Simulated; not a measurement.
# Zn_i (6-fold void) in ZnS (F-43m): charge-transition levels and formation energies

Charge states of Zn_i (6-fold void) in ZnS (F-43m), set against the band edges. Model: a cell of 54 host atoms with 1 Zn put in.

Calculated with an electronic-structure code; place-levels on r2SCAN runs: charge-transition levels and formation energies with image-charge correction and potential alignment at the atomic sites; PAW set soft_1.

**Measured values to reproduce.**

“Electronic, vibrational, and thermodynamic properties of ZnS (zincblende and rocksalt structure)” (2009, arxiv:0911.5022) quotes from earlier work for ZnS, zincblende (literature value, sample not described, 19 K): band gap (direct gap E0 at Gamma) 3.85 eV [literature value at 19 K; includes electron-phonon renormalization, which the paper puts …].

### 1. Set-up

The cell holds 55 atoms: 28 Zn and 27 S. Cell: a = 11.435 Å, b = 11.435 Å, c = 11.435 Å, α = 60.0°, β = 60.0°, γ = 60.0°. It derives from ZnS (space group F-43m). Nearest the centre at fractional (0.125, 0.292, 0.792): Zn55 at 0.00 Å, Zn7 at 2.23 Å, S6 at 2.23 Å, Zn29 at 2.23 Å, S42 at 2.23 Å, S4 at 2.23 Å, Zn11 at 2.23 Å, S48 at 3.50 Å.

Known beforehand: the electronic dielectric constant, 6.09, and the static one, 9.21, computed on the host (DFPT, PBEsol, on the r2SCAN cell), and a cell off the functional's own equilibrium shifts the ionic part.

The cell's shortest repeat is 11.4 Å.

### 2. Charge states

A transition level is the Fermi level at which two charge states cost the same, so each charge needs its own total energy, at its own relaxed structure.

Each atom starts 0.05 Å or so off its site in a random direction: a symmetric start keeps its symmetry, and would miss off-centre moves and Jahn–Teller distortions. Forces are taken at one point at (¼, ¼, ¼). The cell holds 1 electron more than the neutral one, with a uniform background that keeps it neutral on the whole. The electron count is odd, so at least one spin is unpaired; this run locks the moment at 1 μB.

The sampling was tested on the host first: at the k-points planned (1x1x1 shifted 0.25 0.25 0.25) its energy lies 0.049 eV an atom from the dense-mesh value, so the final energies take a denser sampling.

One of the inputs; charge, spin and start change from state to state.

qm1_M1.relax/input.yaml

```yaml
crystal:
  lattice:
    - [0.0, 8.08548368, 8.08548368]
    - [8.08548368, 0.0, 8.08548368]
    - [8.08548368, 8.08548368, 0.0]
  atoms:
    - { symbol: Zn, position: [0.0, 0.0, 0.0] }
    - { symbol: S, position: [0.25, 0.25, 0.25] }
[... 1 atom line left out ...]
    - { symbol: S, position: [0.25, 0.25, 0.58333333] }
[... 1 atom line left out ...]
    - { symbol: S, position: [0.25, 0.25, 0.91666667] }
    - { symbol: Zn, position: [0.0, 0.33333333, 0.0] }
[... 2 atom lines left out ...]
    - { symbol: S, position: [0.25, 0.58333333, 0.58333333] }
    - { symbol: Zn, position: [0.0, 0.33333333, 0.66666667] }
[... 5 atom lines left out ...]
    - { symbol: Zn, position: [0.0, 0.66666667, 0.66666667] }
    - { symbol: S, position: [0.25, 0.91666667, 0.91666667] }
    - { symbol: Zn, position: [0.33333333, 0.0, 0.0] }
[... 2 atom lines left out ...]
    - { symbol: S, position: [0.58333333, 0.25, 0.58333333] }
    - { symbol: Zn, position: [0.33333333, 0.0, 0.66666667] }
[... 1 atom line left out ...]
    - { symbol: Zn, position: [0.33333333, 0.33333333, 0.0] }
[... 1 atom line left out ...]
    - { symbol: Zn, position: [0.33333333, 0.33333333, 0.33333333] }
[... 1 atom line left out ...]
    - { symbol: Zn, position: [0.33333333, 0.33333333, 0.66666667] }
[... 8 atom lines left out ...]
    - { symbol: S, position: [0.91666667, 0.25, 0.25] }
[... 3 atom lines left out ...]
    - { symbol: S, position: [0.91666667, 0.25, 0.91666667] }
    - { symbol: Zn, position: [0.66666667, 0.33333333, 0.0] }
[... 2 atom lines left out ...]
    - { symbol: S, position: [0.91666667, 0.58333333, 0.58333333] }
[... 1 atom line left out ...]
    - { symbol: S, position: [0.91666667, 0.58333333, 0.91666667] }
[... 6 atom lines left out ...]
    - { symbol: Zn, position: [0.125, 0.291667, 0.791667] }
  host:
    repeats: [3, 3, 3]
    atoms:
      - { symbol: Zn, position: [0.0, 0.0, 0.0] }
      - { symbol: S, position: [0.75, 0.75, 0.75] }
total_charge: -1
basis:
  ecutwfc: 500
  xc_grid: 2
hamiltonian:
  xc: r2scan
  pseudopotentials: { kind: paw, paw: { folder: soft_1 } }
kpoints:
  mp_grid: { grid: [1, 1, 1], shift: [0.25, 0.25, 0.25] }
magnetization:
  spin_polarized: true
  initial_magnetization: 1
  spin_locking: { lock_magnetization: hard }
scf:
  occupations: { method: fixed }
  max_iter: 100
output:
  forces: true
  charged_corrections:
    epsilon: 6.09
    static_epsilon: 9.21
    defect_position: [0.125, 0.291667, 0.791667]
relax:
  f_tol: 0.02
  max_steps: 80
  random_displacement: { amplitude: 0.05, seed: 1254 }
checkpoint:
  write: "../qm1_M1.relax.run"
  compress: false
  write_wavefunctions: true
  write_every: 100000
```

Launch:

```bash
$ dft run input.yaml --threads 8 --pin off --max-ram 15073MiB --backend cpu --events-out ev --progress --plain --runs-dir out
```

Defect states can disperse in a cell of this size, so the energy is taken again at a 2×2×2 shifted mesh, on the relaxed structure.

The run of this state that the levels use, under r2SCAN:

qm1_M1.point/input.yaml

```yaml
crystal:
  checkpoint: "../qm1_M1.relax.run"
  host: checkpoint
total_charge: -1
basis:
  ecutwfc: 500
  xc_grid: 2
hamiltonian:
  xc: r2scan
  pseudopotentials: { kind: paw, paw: { folder: soft_1 } }
kpoints:
  mp_grid: { grid: [2, 2, 2], shift: [0.5, 0.5, 0.5] }
magnetization:
  spin_polarized: true
  initial_magnetization: 1
  spin_locking: { lock_magnetization: hard }
scf:
  occupations: { method: fermi_dirac, width: 0.01 }
  max_iter: 100
output:
  forces: true
  eigenvalues: true
  charged_corrections:
    epsilon: 6.09
    static_epsilon: 9.21
    defect_position: [0.125, 0.291667, 0.791667]
  eigenstates: { localisation: true }
  populations: true
  efg: {}
checkpoint:
  read: "../qm1_M1.relax.run"
  write: "../qm1_M1.point.run"
  compress: false
  write_wavefunctions: false
  write_every: 100000
```

Relaxations under r2SCAN at one point at (¼, ¼, ¼); times on 8 threads of Arm Neoverse V2, shared host:

```tsv
charge	moment (μB)	occupations	outcome	steps	largest displacement against the far atoms (Å)	time
−1	1	fixed	converged	15	1.25	8.3 min
0	0	fixed	converged	11	1.20	2.7 min
+1	1	fixed	converged	14	0.94	7.5 min
+2	0	fixed	converged	11	1.16	2.7 min
```

Single points under r2SCAN at a 2×2×2 shifted mesh; times on 8 threads of Arm Neoverse V2, shared host:

```tsv
charge	moment (μB)	occupations	outcome	time
−1	1	fermi-dirac	converged	3.6 min
0	0	fermi-dirac	converged	90 s
+1	1	fermi-dirac	converged	3.8 min
+2	0	fermi-dirac	converged	92 s
```

Distances (Å) from Zn55 to the nearest atoms after relaxation with r2SCAN:

```tsv
charge	moment (μB)	1.	2.	3.	4.	5.	6.
−1	1	Zn 2.38	Zn 2.47	Zn 2.47	Zn 2.47	S 2.62	S 2.63
0	0	Zn 2.43	Zn 2.45	Zn 2.45	Zn 2.45	S 2.65	S 2.68
+1	1	Zn 2.49	Zn 2.49	Zn 2.51	S 2.53	Zn 2.57	S 2.60
+2	0	S 2.32	S 2.32	S 2.32	S 2.33	Zn 2.87	Zn 2.87
```

### 3. place-levels, r2SCAN

A charged cell interacts with its images and the background, and its potential has another zero than the host's. place-levels removes the first by a point-charge model, screened by the static dielectric constant since the ions have relaxed around the charge, and the second by comparing potentials at atoms far from the defect.

The host is a run of the defect-free crystal in the same cutoffs, grids and k-points, so that basis and sampling errors cancel in part in the differences. The host is run in a cell of 2 atoms on a matching mesh. Its band edges are searched through the zone by a band path, so the gap is smaller than, or equal to, that on the mesh. Chemical potentials are energies per atom of Zn (hcp), run with the same functional and cutoff.

levels.point.yaml

```yaml
host:
  run: host.point.run
states: [qm1_M1.point.run, q0.point.run, qp1_M1.point.run, qp2.point.run]
geometry_from:
  qm1_M1.point.run: qm1_M1.relax.run
  q0.point.run: q0.relax.run
  qp1_M1.point.run: qp1_M1.relax.run
  qp2.point.run: qp2.relax.run
  host.point.run: host.relax.run
chemical_potentials:
  Zn:
    energy: -3325.676395
    dataset: "<sha256 of the dataset>"
epsilon: 6.09
static_epsilon: 9.21
vertical:
  - { from: qm1_M1.point.run, to: qm1_M1.point_neutral.run }
  - { from: qp1_M1.point.run, to: qp1_M1.point_neutral.run }
  - { from: qp2.point.run, to: qp2.point_neutral.run }
```

Launch:

```bash
$ dft place-levels levels.point.yaml -- --threads 8 --pin off --max-ram 15073MiB
```

Numbers of over 12 decimals in the logs are rounded to 6 here.

The log of the run:

```text
[... repeated set-up lines and file paths are left out, and long positions are rounded to six places ...]
(+2/+1) 2.266 eV above the valence edge, 0.430 eV under the conduction edge; not on the lower envelope
(+1/0) 2.112 eV above the valence edge, 0.583 eV under the conduction edge; not on the lower envelope
(0/-1) 2.696 eV above the valence edge (+3.794 eV without the band-filling correction), 0.000 eV under the conduction edge
(+2/0) 2.189 eV above the valence edge, 0.507 eV under the conduction edge: charges between them are lowest nowhere
formation energy of charge +2: -0.391 eV with the Fermi level at the valence edge
formation energy of charge +1: +1.875 eV with the Fermi level at the valence edge
formation energy of charge 0: +3.987 eV with the Fermi level at the valence edge
formation energy of charge -1: +6.683 eV with the Fermi level at the valence edge
vertical -1 to 0: no energy, since no alignment is typed
  the change from vertical[0].from (qm1_M1.point.run) to vertical[0].to (qm1_M1.point_neutral.run): by its potential at epsilon 6.09 it stands at 0.080 0.406 0.745, with an rms radius of about 4.8 Å (2.8 2.8 2.8 Å across the planes of the cell's vectors); [...]
vertical +1 to 0: no energy, since no alignment is typed
  the change from vertical[1].from (qp1_M1.point.run) to vertical[1].to (qp1_M1.point_neutral.run): by its potential at epsilon 6.09 it stands at 0.089 0.398 0.756, with an rms radius of about 2.9 Å (1.7 1.6 1.7 Å across the planes of the cell's vectors); [...]
vertical +2 to 0: no energy, since no alignment is typed
  the change from vertical[2].from (qp2.point.run) to vertical[2].to (qp2.point_neutral.run): by its potential at epsilon 6.09 it stands at 0.256 0.259 0.924, with an rms radius of about 3.0 Å (1.8 1.8 1.8 Å across the planes of the cell's vectors); [...]
  edges by r2scan, gap 2.696 eV; the host is sampled to repeats of 22.87 Å
  the defect's cells are sampled to repeats of 22.87 Å, like sampling
  charge +2: -117640.4586 eV with its correction of +1.129 eV, at epsilon 9.21, aligned at sites: +0.1211 eV, mean over 16 atomic sites at or beyond 5.72 Å from the defect at [0.1250, 0.2917, 0.7917], with -0.000000 for the charge's moments and without [...]
  charge +1: -117632.6006 eV with its correction of +0.388 eV, at epsilon 9.21, aligned at sites: +0.1665 eV, mean over 16 atomic sites at or beyond 5.72 Å from the defect at [0.1250, 0.2917, 0.7917], with +0.000000 for the charge's moments and without [...]
  charge 0: +0.000 eV for its dipole among its images, +0.000 omitted
  charge -1: -117615.5101 eV with its correction of -0.007 eV, at epsilon 9.21, aligned at sites: +0.2283 eV, mean over 16 atomic sites at or beyond 5.72 Å from the defect at [0.1250, 0.2917, 0.7917], with +0.000000 for the charge's moments and without [...]
  states[0] (qm1_M1.point.run): levels filled in part (TS 0.005 eV): its energy is of no whole electron's
  of states[3] (qp2.point.run): it parts from the run at its places by a charge that spreads by about 1.8 Å along one vector (1.6 Å or more is wide), by its potential at epsilon 6.09, taken for that of held ions (one typed too small widens it), where the cell [...]
  of states[2] (qp1_M1.point.run): it parts from the run at its places by a charge that spreads by about 1.7 Å along one vector (1.6 Å or more is wide), by its potential at epsilon 6.09, taken for that of held ions (one typed too small widens it), where the [...]
  of states[0] (qm1_M1.point.run): it parts from the run at its places by a charge that spreads by about 2.8 Å along one vector (1.6 Å or more is wide), by its potential at epsilon 6.09, taken for that of held ions (one typed too small widens it), where the [...]
  vertical[0].from (qm1_M1.point.run): levels filled in part (TS 0.005 eV): its energy is of no whole electron's
  of vertical[0].from (qm1_M1.point.run): its moments are held at its close (magnetization.spin_locking), by a field of 0.276 eV a Bohr magneton, and its energy and levels are of the state that this holds: a run that lets them go can end lower; [...]
  of vertical[1].from (qp1_M1.point.run): stability_check_not_made; [...]
  of vertical[2].from (qp2.point.run): its displacements don't fall off away from the defect: farther atoms stand 0.012 Å off the host's places. [...]
  vertical[2].to (qp2.point_neutral.run): levels filled in part (TS 0.010 eV): its energy is of no whole electron's
  of vertical[2].to (qp2.point_neutral.run): its displacements don't fall off away from the defect: farther atoms stand 0.012 Å off the host's places. [...]
```

It took 0.39 s on 8 threads of Arm Neoverse V2, shared host.

Under r2SCAN the gap is 2.70 eV, (+2/+1) 2.27, (+1/0) 2.11, (0/−1) 2.70 (with band filling) eV; the steps are inverted, so the lowest state changes at (+2/0) 2.19 eV.

Levels between the charges placed, in eV above the valence top:

```tsv
	gap (eV)	(+2/+1)	(+1/0)	(0/−1)
r2SCAN	2.70	2.27	2.11	2.70
```

Corrections by state:

```tsv
charge	moment (μB)	image terms and alignment (eV)	band filling (eV)	ε used	over the lowest of its charge, as the program ranks them, band filling apart (eV)
+2	0.0	1.129	-	9.21	0.000
+1	1.0	0.388	-	9.21	0.000
0	0.0	0.000	-	-	0.000
−1	1.0	-0.007	-1.099	9.21	0.000
```

The charged structures listed were also run neutral, and place-levels reads from each pair, by the potential or the spins, how wide the charge is by which they differ; that can be the carrier of either run.

```tsv
charge	rms radius (Å)	spread where it is widest against the cell (Å)	wide from (Å)	reading
+2	3.0	1.76	1.62	wide
+1	2.9	1.68	1.62	wide
−1	4.8	2.79	1.62	wide
```

The neutral runs of these pairs need not share the spin of the lowest neutral state, and very wide values only mean spread over the cell.

From the program's caveats on the states, each cut to its opening words:

- charge +2: it parts from the run at its places by a charge that spreads by about 1.8 Å along one vector (1.6 Å or more is wide), by its potential at epsilon 6.09, taken [...]
- charge +2: its alignment with the host at atomic sites is doubtful: the mean over the far sites moves by -0.0672 eV from their farther parts to their nearer, more than [...]
- charge +2: the far atoms show a dipole or second moment of the defect's charge, for which the correction takes or leaves out 0.197 eV: further moments aren't read, and [...]
- charge +2: its displacements don't fall off away from the defect: farther atoms stand 0.012 Å off the host's places
- charge +1 (1 μB): it parts from the run at its places by a charge that spreads by about 1.7 Å along one vector (1.6 Å or more is wide), by its potential at epsilon 6.09, taken [...]
- charge +1 (1 μB), −1 (1 μB): flagged: stability check not made
- charge −1 (1 μB): it parts from the run at its places by a charge that spreads by about 2.8 Å along one vector (1.6 Å or more is wide), by its potential at epsilon 6.09, taken [...]
- charge −1 (1 μB): a band-filling correction moves a carrier to the host's band edge, which changes its energy by -1.099 eV
- charge −1 (1 μB): the host's ions (past the first shell or, of a walk that freed a part, those that it held) aren't shown at rest: they stand up to 0.203 Å off their sites, 2.79 [...]
- charge −1 (1 μB): its moments are held at its close (magnetization.spin_locking), by a field of 0.276 eV a Bohr magneton, and its energy and levels are of the state that this [...]

Chemical potentials of the elements' reference phases, run alike. Formation energies (elemental references), with the Fermi level at the valence top and at the conduction bottom (gap 2.70 eV):

```tsv
charge	at valence top (eV)	at conduction bottom (eV)	correction included (eV)
+2	-0.39	5.00	1.13
+1	1.88	4.57	0.39
0	3.99	3.99	0.00
−1	6.68	3.99	-1.11
```

```csv
Fermi level (eV),lowest formation energy (eV)
0.00,-0.39
0.24,0.10
0.49,0.59
0.73,1.08
0.98,1.57
1.22,2.06
1.47,2.55
1.72,3.04
1.96,3.53
2.21,3.99
2.45,3.99
2.70,3.99
```

(Continued in part 2 of 2.)

[Logs are printed without paths, hosts, clocks, repeated set-up lines and the standing remarks that a program may print on its own settings, such as how far it seeks lower states.]

[Hosts, paths, dates, database ids (printed as entryN), source tags and the programs' standing remarks are cut or masked in the printed files.]

[Where a table of states has a column of steps, it counts the stored structures, which are thinned; the runs took as many ionic steps or more.]

[A defect's name tells the site on which it was built; relaxed atoms can leave that site.]

[For some hosts the program warned that the k-mesh of the response run may be too coarse for force constants and the static dielectric constant; such warnings are not shown here.]
